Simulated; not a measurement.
# Optical spectrum of InP, level by level

Settings are changed, step by step, from a base run on InP. The cell comes from an older database entry, whose edges can differ from later determinations, mostly by under a per cent.

Program: an electronic-structure code. Level of theory: DFT, PBE, plane-wave PAW, default files, scalar-relativistic, independent-particle optical response without local fields. Results are calculated unless marked as measured.

Report form: the programs' logs are mostly left out.

The database entry behind the starting cell differs from later determinations by our own check (0.1 to 0.3 % short, probably kX units), so it need not match the best structure at ambient conditions.

## (1) The starting structure

The structure is cubic, space group F-43m (No. 216). Conventional cell: a = 5.861 Å, b = 5.861 Å, c = 5.861 Å, α = 90.00°, β = 90.00°, γ = 90.00°. Nearest to In lie 4 P at 2.54 Å. Nearest to P lie 4 In at 2.54 Å. Farther neighbours are not listed.

## (2) Spectrum

With the density converged, the vertical transitions are summed over the zone.

Input file input.yaml:

```yaml
crystal:
  lattice:
    - [0.0, 2.9305, 2.9305]
    - [2.9305, 0.0, 2.9305]
    - [2.9305, 2.9305, 0.0]
  atoms:
    - { symbol: In, position: [0.0, 0.0, 0.0] }
    - { symbol: P, position: [0.75, 0.75, 0.75] }
kpoints:
  mp_grid: { grid: [7, 7, 7] }
scf:
  occupations: { method: fixed }
hamiltonian:
  xc: pbe
  pseudopotentials: { kind: paw }
output:
  optics:
    e_range: [0, 22]
    de: 0.05
    sigma: 0.15
    nscf_kmesh: { grid: [10, 10, 10] }
    bands: { spectra_wanted_up_to: 22 }
```

Command:

```
$ dft run input.yaml --threads 4 --pin off --max-ram 8192MiB --backend cpu --events-out ev --progress --plain --runs-dir out
```

Run time: 7.3 s. Hardware: 4 threads of Intel Xeon Platinum 8259CL at 2.50GHz (Skylake/Cascade Lake), shared host; peak memory 0.61 GiB; 26 s of CPU time.

Numbers from this step:

| Quantity | Value |
| --- | --- |
| electronic dielectric constant ε∞, mean over x, y and z (by symmetry where fewer were run) | 11.40 |
| absorption onset, first axis (α over 10⁴ cm⁻¹, or the direct gap if that lies higher) | 0.8289 eV |
| main peak of Im epsilon, first axis | 4.289 eV |
| centre of weight of the strongest loss peak in the window | 14.12 eV |
| photocurrent from vertical transitions in a film 500 nm thick on a perfect mirror (two passes), AM1.5G, no front reflection, all carriers collected | 54.02 mA/cm² |
| least direct gap on the mesh | 0.7148 eV |
| bands summed | 35 |
| spectra valid up to | 30.43 eV |
| program's estimate of the k-sum error in Im epsilon | 0.18 % |
| electrons in the f-sum | 12.80 |

Table of Im ε, any direction by photon energy; read off at these points:

| photon energy (eV) | Im ε, any direction |
| --- | --- |
| 0.00 | 0 |
| 0.50 | 0.0125 |
| 1.00 | 1.31 |
| 1.50 | 2.00 |
| 2.00 | 3.18 |
| 2.50 | 11.1 |
| 2.60 | 12.1 |
| 3.00 | 9.97 |
| 3.50 | 8.52 |
| 4.00 | 17.7 |
| 4.30 | 29.3 |
| 4.50 | 19.7 |
| 5.00 | 10.8 |
| 5.50 | 10.7 |
| 5.65 | 11.9 |
| 6.00 | 8.07 |
| 6.50 | 5.23 |
| 7.00 | 3.74 |
| 7.50 | 3.00 |
| 8.00 | 2.29 |
| 8.50 | 2.03 |
| 9.00 | 1.38 |
| 9.50 | 1.38 |
| 10.00 | 1.14 |
| 10.50 | 0.827 |
| 11.00 | 0.609 |
| 11.50 | 0.559 |
| 12.00 | 0.463 |
| 12.50 | 0.449 |
| 13.00 | 0.420 |
| 13.50 | 0.269 |
| 14.00 | 0.214 |
| 14.50 | 0.217 |
| 15.00 | 0.174 |
| 15.50 | 0.161 |
| 16.00 | 0.237 |
| 16.50 | 0.289 |
| 17.00 | 0.319 |
| 17.50 | 0.253 |
| 18.00 | 0.213 |
| 18.50 | 0.406 |
| 19.00 | 0.345 |
| 19.50 | 0.409 |
| 20.00 | 0.293 |
| 20.50 | 0.208 |
| 21.00 | 0.218 |
| 21.50 | 0.186 |
| 22.00 | 0.161 |

The most distinct maxima of the Im ε, any direction lie at 2.60 and 4.30 eV, the highest at 4.3 eV. 

## (3) Sum at the mesh points, 10×10×10

Without k·p interpolation the sum runs over the mesh points alone, as most programs do it; it is cheaper and noisier.

input.yaml, as its differences from that of step 2:

```diff
@@ -21,2 +21,3 @@
     nscf_kmesh: { grid: [10, 10, 10] }
+    kdotp_interpolation: "off"
     bands: { spectra_wanted_up_to: 22 }
```

Wall time 4 s (4 threads); peak memory 0.4 GiB.

Numbers from this step:

* electronic dielectric constant ε∞, mean over x, y and z (by symmetry where fewer were run): 13.07
* centre of weight of the strongest loss peak in the window: 14.09 eV
* spectra valid up to: 30.65 eV
* electrons in the f-sum: 12.83

The sum runs over mesh points 0.19 Å⁻¹ apart with no interpolation, so peaks are partly noise of the mesh and static values carry its error.

The Im ε has structure finer than the step of the table below, so its rows give means over 0.5 eV, whole bins alone (the curve runs from 0 to 22 eV). Peaks (eV: height): base run 2.60: 12.1, 4.30: 29.3; sum at the mesh points, 10×10×10 0.70: 7.70, 1.65: 6.64, 2.40: 12.6, 3.30: 12.3, 4.20: 36.6, 5.00: 23.2, 5.65: 12.4.

The runs together. The Im ε by photon energy; means over each step:

| photon energy (eV) | base run | sum at the mesh points, 10×10×10 |
| --- | --- | --- |
| 0.5 | 0.0959 | 2.59 |
| 1.0 | 1.24 | 1.54 |
| 1.5 | 2.02 | 3.18 |
| 2.0 | 3.37 | 3.73 |
| 2.5 | 9.92 | 9.58 |
| 3.0 | 10.1 | 9.84 |
| 3.5 | 8.69 | 8.40 |
| 4.0 | 18.1 | 21.9 |
| 4.5 | 21.0 | 13.5 |
| 5.0 | 11.1 | 17.6 |
| 5.5 | 10.5 | 9.02 |
| 6.0 | 8.24 | 6.63 |
| 6.5 | 5.28 | 5.94 |
| 7.0 | 3.77 | 3.76 |
| 7.5 | 2.98 | 3.24 |
| 8.0 | 2.40 | 2.27 |
| 8.5 | 2.06 | 1.86 |
| 9.0 | 1.45 | 1.73 |
| 9.5 | 1.36 | 1.23 |
| 10.0 | 1.13 | 1.15 |
| 10.5 | 0.824 | 0.751 |
| 11.0 | 0.624 | 0.672 |
| 11.5 | 0.557 | 0.563 |
| 12.0 | 0.468 | 0.447 |
| 12.5 | 0.451 | 0.501 |
| 13.0 | 0.404 | 0.355 |
| 13.5 | 0.272 | 0.269 |
| 14.0 | 0.218 | 0.247 |
| 14.5 | 0.214 | 0.184 |
| 15.0 | 0.176 | 0.218 |
| 15.5 | 0.167 | 0.154 |
| 16.0 | 0.235 | 0.211 |
| 16.5 | 0.299 | 0.289 |
| 17.0 | 0.320 | 0.362 |
| 17.5 | 0.250 | 0.228 |
| 18.0 | 0.226 | 0.239 |
| 18.5 | 0.383 | 0.365 |
| 19.0 | 0.359 | 0.378 |
| 19.5 | 0.394 | 0.374 |
| 20.0 | 0.294 | 0.305 |
| 20.5 | 0.211 | 0.201 |
| 21.0 | 0.217 | 0.228 |
| 21.5 | 0.187 | 0.188 |

ε∞ goes from 11.4 to 13.1, the least direct gap stays at 0.715 eV and the centre of weight of the strongest loss peak stays at 14.1 eV, in 54 % of the base run's time.

## (4) Norm-conserving files

Norm-conserving potentials need a higher cutoff and treat the core region otherwise than PAW, so they check the potentials.

This step: DFT, PBE, plane waves, norm-conserving files, scalar-relativistic, independent-particle optical response without local fields.

input.yaml, as its differences from that of step 3:

```diff
@@ -14,3 +14,3 @@
   xc: pbe
-  pseudopotentials: { kind: paw }
+  pseudopotentials: { kind: nc }
 output:
@@ -21,3 +21,2 @@
     nscf_kmesh: { grid: [10, 10, 10] }
-    kdotp_interpolation: "off"
     bands: { spectra_wanted_up_to: 22 }
```

The job ended after 13 s (4 threads; peak memory 0.74 GiB).

Read-outs, printed or worked out from the files:

```
electronic dielectric constant ε∞, mean over x, y and z (by symmetry where fewer were run)                                                          : 11.49
absorption onset, first axis (α over 10⁴ cm⁻¹, or the direct gap if that lies higher)                                                               : 0.8210 eV
main peak of Im epsilon, first axis                                                                                                                 : 4.285 eV
centre of weight of the strongest loss peak in the window                                                                                           : 13.84 eV
photocurrent from vertical transitions in a film 500 nm thick on a perfect mirror (two passes), AM1.5G, no front reflection, all carriers collected : 54.42 mA/cm²
least direct gap on the mesh                                                                                                                        : 0.7055 eV
spectra valid up to                                                                                                                                 : 29.96 eV
program's estimate of the k-sum error in Im epsilon                                                                                                 : 0.17 %
electrons in the f-sum                                                                                                                              : 13.68
```

The runs together. The Im ε by photon energy; read off at these points:

| photon energy (eV) | base run | norm-conserving files |
| --- | --- | --- |
| 0.00 | 0 | 0 |
| 0.50 | 0.0125 | 0.0158 |
| 1.00 | 1.31 | 1.33 |
| 1.50 | 2.00 | 2.01 |
| 2.00 | 3.18 | 3.21 |
| 2.50 | 11.1 | 11.2 |
| 2.60 | 12.1 | 12.1 |
| 3.00 | 9.97 | 9.93 |
| 3.50 | 8.52 | 8.49 |
| 4.00 | 17.7 | 17.7 |
| 4.30 | 29.3 | 29.3 |
| 4.50 | 19.7 | 19.5 |
| 5.00 | 10.8 | 10.7 |
| 5.50 | 10.7 | 10.7 |
| 5.65 | 11.9 | 11.9 |
| 6.00 | 8.07 | 8.12 |
| 6.50 | 5.23 | 5.26 |
| 7.00 | 3.74 | 3.76 |
| 7.50 | 3.00 | 3.03 |
| 8.00 | 2.29 | 2.32 |
| 8.50 | 2.03 | 2.05 |
| 9.00 | 1.38 | 1.39 |
| 9.50 | 1.38 | 1.39 |
| 10.00 | 1.14 | 1.15 |
| 10.50 | 0.827 | 0.830 |
| 11.00 | 0.609 | 0.613 |
| 11.50 | 0.559 | 0.561 |
| 12.00 | 0.463 | 0.467 |
| 12.50 | 0.449 | 0.456 |
| 13.00 | 0.420 | 0.429 |
| 13.50 | 0.269 | 0.274 |
| 14.00 | 0.214 | 0.217 |
| 14.50 | 0.217 | 0.220 |
| 15.00 | 0.174 | 0.175 |
| 15.50 | 0.161 | 0.160 |
| 16.00 | 0.237 | 0.247 |
| 16.50 | 0.289 | 0.333 |
| 17.00 | 0.319 | 0.411 |
| 17.50 | 0.253 | 0.310 |
| 18.00 | 0.213 | 0.264 |
| 18.50 | 0.406 | 0.540 |
| 19.00 | 0.345 | 0.478 |
| 19.50 | 0.409 | 0.587 |
| 20.00 | 0.293 | 0.436 |
| 20.50 | 0.208 | 0.290 |
| 21.00 | 0.218 | 0.296 |
| 21.50 | 0.186 | 0.261 |
| 22.00 | 0.161 | 0.212 |

ε∞ goes from 11.4 to 11.5, the least direct gap goes from 0.715 to 0.705 eV, the onset goes from 0.829 to 0.821 eV and the main peak stays at 4.29 eV, at 1.8 times the base run's time.

## (5) The ladder

Times are for 4 threads of Intel Xeon Platinum 8259CL at 2.50GHz (Skylake/Cascade Lake), shared host. The series side by side:

| no. | run | electronic dielectric constant ε∞, mean over x, y and z (by symmetry where fewer were run) | centre of weight of the strongest loss peak in the window (eV) | least direct gap on the mesh (eV) | time | memory (GiB) |
| --- | --- | --- | --- | --- | --- | --- |
| 1 | spectrum | 11.40 | 14.12 | 0.7148 | 7.3 s | 0.61 |
| 2 | sum at the mesh points, 10×10×10 (k not converged) | 13.07 | 14.09 | 0.7148 | 4 s | 0.40 |
| 3 | norm-conserving files | 11.49 | 13.84 | 0.7055 | 13 s | 0.74 |

## (6) Outcome

```json
{"electronic dielectric constant ε∞, mean over x, y and z (by symmetry where fewer were run) (independent particles)": "11.4", "absorption onset, first axis (α over 10⁴ cm⁻¹, or the direct gap if that lies higher)": "0.829 eV", "main peak of Im epsilon, first axis": "4.29 eV", "centre of weight of the strongest loss peak in the window, first axis": "14.1 eV", "photocurrent from vertical transitions in a film 500 nm thick on a perfect mirror (two passes), AM1.5G, no front reflection, all carriers collected": "54.0 mA/cm²"}
```

**Reading.** ε∞ moves most in “sum at the mesh points, 10×10×10” (+15 %). It changes by under 1 % in “norm-conserving files”. The absorption coefficient passes 10⁴ cm⁻¹ at 0.83 eV, in the infrared, so it absorbs across the visible. Across the runs of step 5 the electronic dielectric constant ε∞, mean over x, y and z (by symmetry where fewer were run) runs from 11.4 (spectrum) to 13.1 (sum at the mesh points, 10×10×10 (k not converged)), while the wall time spans a factor of 3.3. Excitons and phonon-assisted transitions are missing, and so are local fields; PBE gaps are as a rule too small, which pulls the onset down and ε∞ up. In the base run ε includes the program's bounded estimate of what the bands above those summed add. Spin-orbit coupling is left out although heavy atoms are present.

[Logs are printed without paths, hosts, clocks, repeated set-up lines and the standing remarks that a program may print on its own settings, such as how far it seeks lower states.]

[Hosts, paths, dates, database ids (printed as entryN), source tags and the programs' standing remarks are cut or masked in the printed files.]
